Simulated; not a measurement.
# Levels of theory for the phonons of AlRh (Pm-3m)

Aim: how much do the phonons of AlRh (Pm-3m) hang on the functional and the potentials, and what does each cost?

Program: an electronic-structure code. Level of theory: DFT PBEsol, scalar-relativistic, plane waves, PAW, in the first sound run; inputs show where later runs differ. Results are calculated unless marked as measured.

## 1. The starting structure

Symmetry: Pm-3m, No. 221, cubic system. The conventional cell has a = 2.977 Å, b = 2.977 Å, c = 2.977 Å, α = 90.00°, β = 90.00°, γ = 90.00°. Nearest to Al lie 8 Rh at 2.58 Å. Nearest to Rh lie 8 Al at 2.58 Å. Farther neighbours are not listed.

## 2. Relaxation

The cell and atoms are relaxed, since residual forces and stress would shift the frequencies.

Contents of input.yaml:

```yaml
crystal:
  lattice:
    - [2.97732247, 0.0, 0.0]
    - [0.0, 2.97732247, 0.0]
    - [0.0, 0.0, 2.97732247]
  atoms:
    - { symbol: Al, position: [0.0, 0.0, 0.0] }
    - { symbol: Rh, position: [0.5, 0.5, 0.5] }
kpoints:
  mp_grid: { grid: [12, 12, 12] }
hamiltonian:
  xc: pbesol
scf:
  occupations: { method: gaussian, width: 0.1 }
output:
  forces: true
  stress: true
  eigenvalues: true
  write_density: true
  write_potential: true
  elf: true
  volumetric_format: npy
relax:
  adjacent_minimum: "off"
  f_tol: 0.005
  max_steps: 80
  cell: { stress_tol: 0.05 }
```

The run is started by

```sh
$ dft run input.yaml --threads 4 --pin off --max-ram 7168MiB --backend cpu --events-out ev --progress --plain --runs-dir out
```

Numbers of over 12 decimals in the logs are rounded to 6 here.

What it wrote:

```text
Engine: dft, x86_64-unknown-linux-gnu
Pseudopotentials: kind: paw
Pseudopotential: Al, paw, valence charge 3, recommended cutoff 420 eV (normal), Al.paw
Pseudopotential: Rh, paw, valence charge 17, recommended cutoff 420 eV (normal), Rh.paw
Functional definition: PBEsol
  exchange = pbesol_x
  correlation = pbesol_c
Crystal: 2 atoms, lattice volume = 26.392 Å³
Basis set: ecut = 420 eV, 485 PW (Γ), exchange–correlation on 40×40×40 points (8 copies of the dense FFT grid, shifted against one another)
Bands: 14, of which v1, the nominal top of the filled ones, is band 10 counted from 1 (9 counted from 0)
Symmetry: 48 space group operations
Space group: Pm-3m (ITA 221), of the structure as read, at distance tolerance 3.0e-5 Å
k-points: 84 of 1728
Non-local potential: Al, projectors of the file, l = 0: 2, l = 1: 2, l = 2: 1
Non-local potential: Rh, projectors of the file, l = 0: 3, l = 1: 2, l = 2: 2, l = 3: 1
PAW form: soft (Blöchl's): semilocal exchange-correlation on the pseudo side does not see the compensation charge
PAW frozen core: Al, regenerated for the run's functional, and the local potential with it (the file was generated under x = pbe(κ = 0.804, μ = 0.219515), c = pbe(β = 0.066725))
PAW frozen core: Rh, regenerated for the run's functional, and the local potential with it (the file was generated under x = pbe(κ = 0.804, μ = 0.219515), c = pbe(β = 0.066725))
PAW one-centre angular grid: Al, 110 points (default); XC on 64 Gauss nodes
PAW one-centre angular grid: Rh, 590 points (default); XC on 64 Gauss nodes
Initial density: superposition of atomic densities (neutral atoms: chi_scale 0, normalization atom), corrected by the library's trained network
Initial wavefunctions: pseudopotential atomic-orbital guess
Functional: x = pbesol(κ = 0.804, μ = 0.123457), c = pbesol(β = 0.046)
SCF iter   1: F=—  HF=-6865.474300 eV  |F-HF|=—  |Δ(HF+E_count)|=         —  Δρ=8.22e-3  dr2=1.85e-2  ethr=1.77e-3  ⟨swp⟩=4.8  Hψ=5762  notcnv=0
preconditioner: auto → none  [metal: Δε(μ)=0.037 eV  Ē_g=9.310 eV  σ=0.100 eV  W_gap=0.20  n_scr=6 (ndim 8)  ℏωp=25.0 eV  f_vac=0.000  D(μ)=0.59/eV (n_scr^D=0)  sad-step TF]
SCF iter   2: F=—  HF=-6865.471989 eV  |F-HF|=—  |Δ(HF+E_count)|=   2.31e-3  Δρ=4.27e-3  dr2=5.42e-3  ethr=9.23e-5  ⟨swp⟩=1.0  Hψ=1848  notcnv=0
SCF iter   3: F=—  HF=-6865.470901 eV  |F-HF|=—  |Δ(HF+E_count)|=   1.09e-3  Δρ=3.09e-4  dr2=1.47e-5  ethr=2.71e-5  ⟨swp⟩=2.3  Hψ=1508  notcnv=0
SCF iter   4: F=—  HF=-6865.470785 eV  |F-HF|=—  |Δ(HF+E_count)|=   1.16e-4  Δρ=4.89e-5  dr2=3.30e-7  ethr=7.35e-8  ⟨swp⟩=2.4  Hψ=1938  notcnv=0
iter 5 did not close the SCF: its close was put off for the readings that it lacked (scf_convergence_deferred on its scf_iter line)
SCF iter   5: F=-6865.470785 eV  HF=-6865.470785 eV  |F-HF|=2.77e-10  |Δ(HF+E_count)|=   1.69e-8  Δρ=4.30e-6  dr2=9.37e-10  ethr=1.65e-9  ⟨swp⟩=2.8  Hψ=1994  notcnv=0
SCF iter   6: F=-6865.470785 eV  HF=-6865.470785 eV  |F-HF|=9.09e-13  |Δ(HF+E_count)|=  1.68e-10  Δρ=1.69e-7  dr2=1.74e-12  ethr=4.68e-12  ⟨swp⟩=5.1  Hψ=5639  notcnv=0
SCF 1 converged in 6 iterations: F = -6865.470785 eV  dr2 = 1.74e-12
  greatest PAW one-centre occupation: 1.000 electrons in one spin orbital (limit 2), on the Rh atom at site 1 (counted from 0), in its partial waves of l = 0
relax step   1: F+E_penalty+E_count = -6865.47078480 eV  Δ(F+E_penalty+E_count) = +0.000e0 eV  max|allowed force component| = 8.513e-30 eV/Å  Δτ_max = 0.0000 Å  P = -1.115 GPa  Ω = 26.392 Å³  (6 SCF iters, accepted)
Crystal: 2 atoms, lattice volume = 26.229 Å³
Initial density: handed on by an earlier stage of this run
Initial wavefunctions: those handed on with the density
iter 1 solved again at ethr=1.67e-6 eV; its pass at ethr=3.10e-3 eV (dr2=3.34e-4 eV) is discarded
SCF iter   1: F=—  HF=-6865.471521 eV  |F-HF|=—  |Δ(HF+E_count)|=         —  Δρ=9.88e-4  dr2=3.28e-4  ethr=1.67e-6  ⟨swp⟩=2.9  Hψ=7032  notcnv=0
preconditioner: auto → none  [metal: Δε(μ)=0.038 eV  Ē_g=9.382 eV  σ=0.100 eV  W_gap=0.21  n_scr=6 (ndim 8)  ℏωp=25.1 eV  f_vac=0.000  D(μ)=0.61/eV (n_scr^D=0)]
SCF iter   2: F=—  HF=-6865.471457 eV  |F-HF|=—  |Δ(HF+E_count)|=   6.40e-5  Δρ=2.81e-4  dr2=2.36e-5  ethr=1.64e-6  ⟨swp⟩=1.9  Hψ=1495  notcnv=0
SCF iter   3: F=—  HF=-6865.471336 eV  |F-HF|=—  |Δ(HF+E_count)|=   1.21e-4  Δρ=6.09e-5  dr2=1.06e-6  ethr=1.18e-7  ⟨swp⟩=1.4  Hψ=1289  notcnv=0
iter 4 did not close the SCF: its close was put off for the readings that it lacked (scf_convergence_deferred on its scf_iter line)
SCF iter   4: F=-6865.471336 eV  HF=-6865.471336 eV  |F-HF|=1.10e-9  |Δ(HF+E_count)|=   2.76e-7  Δρ=8.41e-6  dr2=3.37e-9  ethr=5.30e-9  ⟨swp⟩=2.3  Hψ=1579  notcnv=0
iter 5 did not close the SCF: its close was put off for the readings that it lacked (scf_convergence_deferred on its scf_iter line)
SCF iter   5: F=-6865.471336 eV  HF=-6865.471336 eV  |F-HF|=1.27e-11  |Δ(HF+E_count)|=   2.18e-9  Δρ=4.82e-7  dr2=2.59e-11  ethr=1.68e-11  ⟨swp⟩=1.8  Hψ=1548  notcnv=0
SCF iter   6: F=-6865.471336 eV  HF=-6865.471336 eV  |F-HF|=9.09e-13  |Δ(HF+E_count)|=  9.09e-13  Δρ=6.78e-8  dr2=5.56e-13  ethr=1.00e-12  ⟨swp⟩=4.0  Hψ=4991  notcnv=0
SCF 2 converged in 6 iterations: F = -6865.471336 eV  dr2 = 5.56e-13
relax step   2: F+E_penalty+E_count = -6865.47133596 eV  Δ(F+E_penalty+E_count) = -5.512e-4 eV  max|allowed force component| = 6.270e-30 eV/Å  Δτ_max = 0.0000 Å  P = +0.190 GPa  Ω = 26.229 Å³  energy of the carried Pulay correction = +7.639e-5 eV  (6 SCF iters, dr2 threshold 2.00e-7 eV, accepted)
Crystal: 2 atoms, lattice volume = 26.253 Å³
iter 1 solved again at ethr=3.28e-8 eV; its pass at ethr=3.10e-3 eV (dr2=6.56e-6 eV) is discarded
SCF iter   1: F=—  HF=-6865.471453 eV  |F-HF|=—  |Δ(HF+E_count)|=         —  Δρ=1.40e-4  dr2=6.63e-6  ethr=3.28e-8  ⟨swp⟩=2.9  Hψ=6955  notcnv=0
preconditioner: auto → none  [metal: Δε(μ)=0.038 eV  Ē_g=9.379 eV  σ=0.100 eV  W_gap=0.21  n_scr=6 (ndim 8)  ℏωp=25.1 eV  f_vac=0.000  D(μ)=0.62/eV (n_scr^D=0)]
SCF iter   2: F=—  HF=-6865.471339 eV  |F-HF|=—  |Δ(HF+E_count)|=   1.14e-4  Δρ=4.24e-5  dr2=5.51e-7  ethr=3.28e-8  ⟨swp⟩=2.0  Hψ=1569  notcnv=0
iter 3 did not close the SCF: its close was put off for the readings that it lacked (scf_convergence_deferred on its scf_iter line)
SCF iter   3: F=-6865.471339 eV  HF=-6865.471339 eV  |F-HF|=1.71e-8  |Δ(HF+E_count)|=   1.60e-7  Δρ=8.48e-6  dr2=2.12e-8  ethr=2.75e-9  ⟨swp⟩=1.4  Hψ=1274  notcnv=0
iter 4 did not close the SCF: its close was put off for the readings that it lacked (scf_convergence_deferred on its scf_iter line)
SCF iter   4: F=-6865.471339 eV  HF=-6865.471339 eV  |F-HF|=1.91e-11  |Δ(HF+E_count)|=   5.40e-9  Δρ=1.26e-6  dr2=7.55e-11  ethr=1.06e-10  ⟨swp⟩=2.3  Hψ=1538  notcnv=0
iter 5 did not close the SCF: its close was put off for the readings that it lacked (scf_convergence_deferred on its scf_iter line)
SCF iter   5: F=-6865.471339 eV  HF=-6865.471339 eV  |F-HF|=0.00e0  |Δ(HF+E_count)|=  4.73e-11  Δρ=7.68e-8  dr2=1.54e-12  ethr=1.00e-12  ⟨swp⟩=1.4  Hψ=1274  notcnv=0
SCF iter   6: F=-6865.471339 eV  HF=-6865.471339 eV  |F-HF|=0.00e0  |Δ(HF+E_count)|=    0.00e0  Δρ=1.40e-8  dr2=2.75e-14  ethr=1.00e-12  ⟨swp⟩=3.2  Hψ=4390  notcnv=0
SCF 3 converged in 6 iterations: F = -6865.471339 eV  dr2 = 2.75e-14
relax step   3: F+E_penalty+E_count = -6865.47133876 eV  Δ(F+E_penalty+E_count) = -2.801e-6 eV  max|allowed force component| = 4.700e-29 eV/Å  Δτ_max = 0.0000 Å  P = -0.002 GPa  Ω = 26.253 Å³  energy of the carried Pulay correction = +6.528e-5 eV  (6 SCF iters, accepted)
Initial wavefunctions: pseudopotential atomic-orbital guess (no wavefunctions were taken with the density)
iter 1 solved again at ethr=1.16e-8 eV; its pass at ethr=3.10e-3 eV (dr2=2.31e-6 eV) is discarded
SCF iter   1: F=—  HF=-6865.471384 eV  |F-HF|=—  |Δ(HF+E_count)|=         —  Δρ=1.03e-5  dr2=4.97e-9  ethr=1.16e-8  ⟨swp⟩=3.0  Hψ=9220  notcnv=0
preconditioner: auto → none  [metal: Δε(μ)=0.038 eV  Ē_g=9.378 eV  σ=0.100 eV  W_gap=0.21  n_scr=6 (ndim 8)  ℏωp=25.1 eV  f_vac=0.000  D(μ)=0.62/eV (n_scr^D=0)]
SCF iter   2: F=—  HF=-6865.471270 eV  |F-HF|=—  |Δ(HF+E_count)|=   1.13e-4  Δρ=4.62e-6  dr2=1.69e-9  ethr=2.49e-11  ⟨swp⟩=2.0  Hψ=2028  notcnv=0
SCF iter   3: F=—  HF=-6865.471270 eV  |F-HF|=—  |Δ(HF+E_count)|=  3.96e-10  Δρ=1.88e-6  dr2=1.47e-10  ethr=8.47e-12  ⟨swp⟩=2.1  Hψ=2013  notcnv=0
iter 4 did not close the SCF: its close was put off for the readings that it lacked (scf_convergence_deferred on its scf_iter line)
SCF iter   4: F=-6865.471270 eV  HF=-6865.471270 eV  |F-HF|=3.64e-12  |Δ(HF+E_count)|=  1.55e-10  Δρ=3.48e-7  dr2=8.03e-12  ethr=1.00e-12  ⟨swp⟩=1.1  Hψ=1211  notcnv=0
iter 5 did not close the SCF: its close was put off for the readings that it lacked (scf_convergence_deferred on its scf_iter line)
SCF iter   5: F=-6865.471270 eV  HF=-6865.471270 eV  |F-HF|=1.82e-12  |Δ(HF+E_count)|=  8.19e-12  Δρ=3.18e-8  dr2=6.45e-14  ethr=1.00e-12  ⟨swp⟩=1.0  Hψ=1176  notcnv=0
iter 6 did not close the SCF: its close was put off for the readings that it lacked (scf_convergence_deferred on its scf_iter line)
SCF iter   6: F=-6865.471270 eV  HF=-6865.471270 eV  |F-HF|=1.82e-12  |Δ(HF+E_count)|=  2.73e-12  Δρ=3.25e-9  dr2=1.82e-15  ethr=1.00e-12  ⟨swp⟩=1.0  Hψ=1176  notcnv=0
iter 7 did not close the SCF: its close was put off for the readings that it lacked (scf_convergence_deferred on its scf_iter line)
SCF iter   7: F=-6865.471270 eV  HF=-6865.471270 eV  |F-HF|=1.82e-12  |Δ(HF+E_count)|=    0.00e0  Δρ=7.09e-10  dr2=7.07e-17  ethr=1.00e-12  ⟨swp⟩=1.0  Hψ=1176  notcnv=0
SCF iter   8: F=-6865.471270 eV  HF=-6865.471270 eV  |F-HF|=9.09e-13  |Δ(HF+E_count)|=  9.09e-13  Δρ=1.66e-10  dr2=8.59e-18  ethr=1.00e-12  ⟨swp⟩=2.0  Hψ=2965  notcnv=0
SCF 4 converged in 8 iterations: F = -6865.471270 eV  dr2 = 8.59e-18
relax step   4: F+E_penalty+E_count = -6865.47127048 eV  Δ(F+E_penalty+E_count) = +6.828e-5 eV  max|allowed force component| = 2.952e-29 eV/Å  Δτ_max = 0.0000 Å  P = -0.003 GPa  Ω = 26.253 Å³  stress off target by 2.87e-3 GPa  SCF on the basis re-selected at this cell (its energy is not comparable with the rows above)  (8 SCF iters)
basis re-selected at this cell: Δ(F+E_penalty+E_count) = +6.828e-5 eV, ΔP = -0.001 GPa vs the last step (what re-selecting the basis moved, of the pressure what is left beyond the Pulay correction that the steps carried, after the strain that the cell walked since its last selection, with what the two solves' SCF thresholds leave and, on support functions, any second-order correction that the steps lacked; it is no m [...]
SCF converged after 8 iterations
Free energy (F): -6865.471270 eV
Harris-Foulkes:  -6865.471270 eV  (|F-HF|=9.09e-13)
Internal energy: -6865.468171 eV  (E = F + TS)
E sigma→0 (E₀):  -6865.469721 eV
Entropy (-TS):   -0.003100 eV (-1.550 meV/atom)
Fermi energy:    17.129460 eV
--- Per-component energies (eV) ---
  E_band       = -145.086857
  E_kinetic    = 603.259658
  E_local      = -2166.774216  (includes V_loc(G=0)·N_el)
  E_nonlocal   = 366.932255
  E_hartree    = 819.545193
  E_xc         = -262.663173
  E_vxc        = -310.611955  (∫ρ·V_xc dr)
  E_paw        = -3979.651545  (= ΣΔE_a)
  E_vpaw       = -276.983830  (= ΣTr[D̂ρ^β])
  E_aug_tail   = 0.000846  (compensation charges beyond the density's cutoff)
  E_ewald      = -2246.412527
  E_core_change = 0.295339  (= ΣΔE_core)
  E_smearing   = -0.003100  (= −TS)
  E_closure    = -0.000000  (closes the sum)
  Σ components = -6865.471270   (vs F -6865.471270, Δ=0.00e0)
--- Forces (eV/Å), atoms counted from 1 ---
  atom   1  Al     0.00000000     0.00000000     0.00000000
  atom   2  Rh    -0.00000000     0.00000000    -0.00000000
  max |Σ_I F_I| component: 5.90e-29 eV/Å
--- Stress (GPa, compression-positive) ---
       -0.002871       0.000000      -0.000000
        0.000000      -0.002871      -0.000000
       -0.000000      -0.000000      -0.002871
  P = ⅓ Tr σ = -0.0029 GPa (-0.029 kbar)
--- Band table (eV; the first three rows and the last of 84) ---
  k-point 0: bands = [... 6 lower, 12.0697, 15.3847, 15.3847, 15.3847, 22.1526, 22.1526, 22.1526, 26.6684]
  k-point 1: bands = [... 6 lower, 12.1159, 15.2515, 15.2515, 15.3985, 21.4237, 22.3926, 22.3926, 26.4376]
  k-point 2: bands = [... 6 lower, 12.2290, 14.9198, 14.9198, 15.4367, 20.0278, 23.0454, 23.0454, 25.8408]
  k-point 83: bands = [... 6 lower, 11.1585, 16.6378, 16.6378, 18.9079, 19.9182, 19.9182, 19.9182, 23.8776]
--- Relaxed structure (3 steps of the walk, 3 accepted, 1 SCFs on fresh bases) ---
  F+E_penalty+E_count = -6865.47127048 eV   max|allowed force component| = 2.952e-29 eV/Å   (the final SCF, on the basis selected at the relaxed cell)
  cell:  # Å, volume = 26.2527 Å³
    - [2.972064, 0, 0]
    - [0, 2.972064, 0]
    - [0, 0, 2.972064]
  atoms:
    - { symbol: Al, position: [0, 0, 0] }
    - { symbol: Rh, position: [0.500000, 0.500000, 0.500000] }
```

Wall time 1.8 s (4 threads of Intel Xeon Platinum 8488C (Sapphire Rapids), shared host); peak memory 0.4 GiB.

The steps of the relaxation:

```csv
step,energy less that of the first step (eV),largest force component (eV/Å),pressure (GPa),volume (Å³)
1,0.0000,0.0000,-1.11,26.39
2,-0.0006,0.0000,0.19,26.23
3,-0.0006,0.0000,0.00,26.25
4*,-0.0005,0.0000,0.00,26.25
```

Relaxation steps marked * repeat the geometry before them on a plane-wave basis chosen anew for their cell, so energy and pressure can jump there.

The run keeps the 48 symmetry operations that it works with, so distortions that break them were not tested.

```csv
"conventional cell, symmetrised",before,after,change
a (Å),2.977,2.972,-0.2 %
b (Å),2.977,2.972,-0.2 %
c (Å),2.977,2.972,-0.2 %
volume (Å³/atom),13.20,13.13,-0.5 %
```

The relaxed structure:

```
Al Rh
1.0
     2.97206    0.00000    0.00000
     0.00000    2.97206    0.00000
     0.00000    0.00000    2.97206
Al Rh
1 1
Cartesian
  0.0000 0.0000 0.0000
  1.4860 1.4860 1.4860
```

This step gave:

| Property | Result |
| --- | --- |
| pressure | -0.002871 GPa |
| volume per atom | 13.13 Å³ |
| gap on the k-mesh | 0 eV |

Valence density in the ac plane at fractional y = 0.500, with atoms of Rh within 0.2 Å of it. It is the smooth field of the valence electrons, not physical close to the nuclei.

Values in e/Å³, 15 rows by 15 columns:
```
 0  0  0  0  0  0  0  0  0  0  0  0  0  0  0
 0  0  0  0  0  0  0  0  0  0  0  0  0  0  0
 0  0  0  0  0  1  1  1  1  1  1  0  0  0  0
 0  0  0  0  1  1  2  3  3  2  1  1  0  0  0
 0  0  0  1  1  3  5  7  7  5  3  1  1  0  0
 0  0  0  1  2  5  9 11 11  9  5  2  1  0  0
 0  0  0  1  3  7 11 14 14 11  7  3  1  0  0
 0  0  0  1  3  7 11 14 14 11  7  3  1  0  0
 0  0  0  1  2  5  9 11 11  9  5  2  1  0  0
 0  0  0  1  1  3  5  7  7  5  3  1  1  0  0
 0  0  0  0  1  1  2  3  3  2  1  1  0  0  0
 0  0  0  0  0  1  1  1  1  1  1  0  0  0  0
 0  0  0  0  0  0  0  0  0  0  0  0  0  0  0
 0  0  0  0  0  0  0  0  0  0  0  0  0  0  0
 0  0  0  0  0  0  0  0  0  0  0  0  0  0  0
```
Columns run along a (3.0 Å), rows up along c (3.0 Å). Atoms in or near the plane, at fractional coordinates: Rh at (0.50, 0.50).

Electrostatic potential energy in the ac plane at fractional y = 0.500, with atoms of Rh within 0.2 Å of it. With pseudopotentials it is smooth inside the atoms' cores, unlike the true potential.

Values in eV, 15 rows by 15 columns:
```
 17  17  17  17  17  17  17  16  16  17  17  17  17  17  17
 17  17  17  17  16  15  13  12  12  13  15  16  17  17  17
 18  17  17  15  13   9   2  -2  -2   2   9  13  15  17  17
 18  17  16  13   6  -8 -21 -30 -30 -21  -8   6  13  16  17
 18  17  15   9  -8 -29 -47 -56 -56 -47 -29  -8   9  15  17
 18  17  13   2 -21 -47 -65 -73 -73 -65 -47 -21   2  13  17
 18  16  12  -2 -30 -56 -73 -73 -73 -73 -56 -30  -2  12  16
 18  16  12  -2 -30 -56 -73 -73 -73 -73 -56 -30  -2  12  16
 18  17  13   2 -21 -47 -65 -73 -73 -65 -47 -21   2  13  17
 18  17  15   9  -8 -29 -47 -56 -56 -47 -29  -8   9  15  17
 18  17  16  13   6  -8 -21 -30 -30 -21  -8   6  13  16  17
 18  17  17  15  13   9   2  -2  -2   2   9  13  15  17  17
 17  17  17  17  16  15  13  12  12  13  15  16  17  17  17
 17  17  17  17  17  17  17  16  16  17  17  17  17  17  17
 17  17  17  18  18  18  18  18  18  18  18  18  18  17  17
```
Columns run along a (3.0 Å; values clipped at the 3rd and 97th percentile), rows up along c (3.0 Å). Atoms in or near the plane, at fractional coordinates: Rh at (0.50, 0.50).

ELF in the ac plane at fractional y = 0.500, with atoms of Rh within 0.2 Å of it. It is the smooth field of the valence electrons, not physical close to the nuclei.

Ten even steps from '0' (0.21) to '9' (0.78):
```
333221111112233
332210000001223
322100111100122
221013555531012
210036888863001
210158999985101
210158999985101
210158999985101
210158999985101
210036888863001
221013555531012
322100111100122
332210000001223
333221111112233
333322222222333
```
Columns run along a (3.0 Å), rows up along c (3.0 Å). Atoms in or near the plane, at fractional coordinates: Rh at (0.50, 0.50).

In this step the volume went from 13.20 to 13.13 Å³/atom.

(Part 1 of 3 ends here.)

[Logs are printed without paths, hosts, clocks, repeated set-up lines and the standing remarks that a program may print on its own settings, such as how far it seeks lower states.]

[Hosts, paths, dates, database ids (printed as entryN), source tags and the programs' standing remarks are cut or masked in the printed files.]
